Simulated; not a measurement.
Related calculations, starting from LiTaO3 (R3c).

```
Li Ta O
1.0
     2.57700    1.48783    4.59433
    -2.57700    1.48783    4.59433
     0.00000   -2.97566    4.59433
Li Ta O
2 2 6
Direct
  0.28080 0.28080 0.28080
  0.78080 0.78080 0.78080
  0.00090 0.00090 0.00090
  0.50090 0.50090 0.50090
  0.11927 0.36370 0.72643
  0.72643 0.11927 0.36370
  0.36370 0.72643 0.11927
  0.22643 0.86370 0.61927
  0.86370 0.61927 0.22643
  0.61927 0.22643 0.86370
```

The cell and positions come from the Crystallography Open Database and are kept as given unless a step says otherwise. Spin-orbit coupling is left out unless a run names it.

Gaps on one mesh (4×4×4 mesh, 440 empty bands, screening to 150 eV, PAW set soft_1 files) as the start is changed. Program: an electronic-structure code.

| run | U (eV) | start gap (eV) | G0W0 gap (eV) |
| --- | --- | --- | --- |
| PBE | 0 | 3.941 | 5.444 |
| PBE+U(Ta-d,6) | 6 | 4.739 | 5.312 |
| PBE+U(Ta-d,10) | 10 | 5.510 | 5.221 |

Q: Fit the last column against U by a straight line and predict the withheld run, PBE+U(Ta-d,3) (U = 3). How good is the prediction?

Least squares: the means are x = 5.333 and y = 5.326 eV; Σ(x − x̄)(y − ȳ) = -1.133 and Σ(x − x̄)² = 50.67, so the slope is -0.02235.

G0W0: 5.445 −0.0224 x eV, with an r.m.s. residual of 0.001 eV. It predicts 5.378 eV; the run gave 5.381 eV, a miss of +0.003 eV, 1 % of the range of the series. The prediction is good.

The slopes are 0.155 (start) and -0.022 (G0W0) eV per unit.

Limits: not at the basis limit; no spin-orbit coupling.

Wall times in the study that this comes from, which may hold more runs than are used here (G0W0, LiTaO3, 10 atoms, k-mesh 4×4×4, cutoff 420 eV, 440 empty bands, screening cutoff 150 eV, contour deformation), all on 1 × NVIDIA H100 80GB HBM3 (shared by up to 6 runs) with 2 threads of AMD EPYC 7R13 (Zen 3), shared host:

| level | runs | wall time |
| --- | --- | --- |
| PBE | 1 | 43 s |
| PBE+U | 3 | 27 to 42 s each |

[Paths, hosts, dates, memory and timing lines, banners, echoed tables and standing remarks are left out of the program output.]

[Logs are printed without paths, hosts, clocks, repeated set-up lines and the standing remarks that a program may print on its own settings, such as how far it seeks lower states.]

[Runs of the session that timed out or met a known fault of the program may be left out.]

[Cells called generated may have been cut or substituted from an entry of the Crystallography Open Database or the Materials Project.]

[Hosts, paths, dates, database ids (printed as entryN), source tags and the programs' standing remarks are cut or masked in the printed files.]
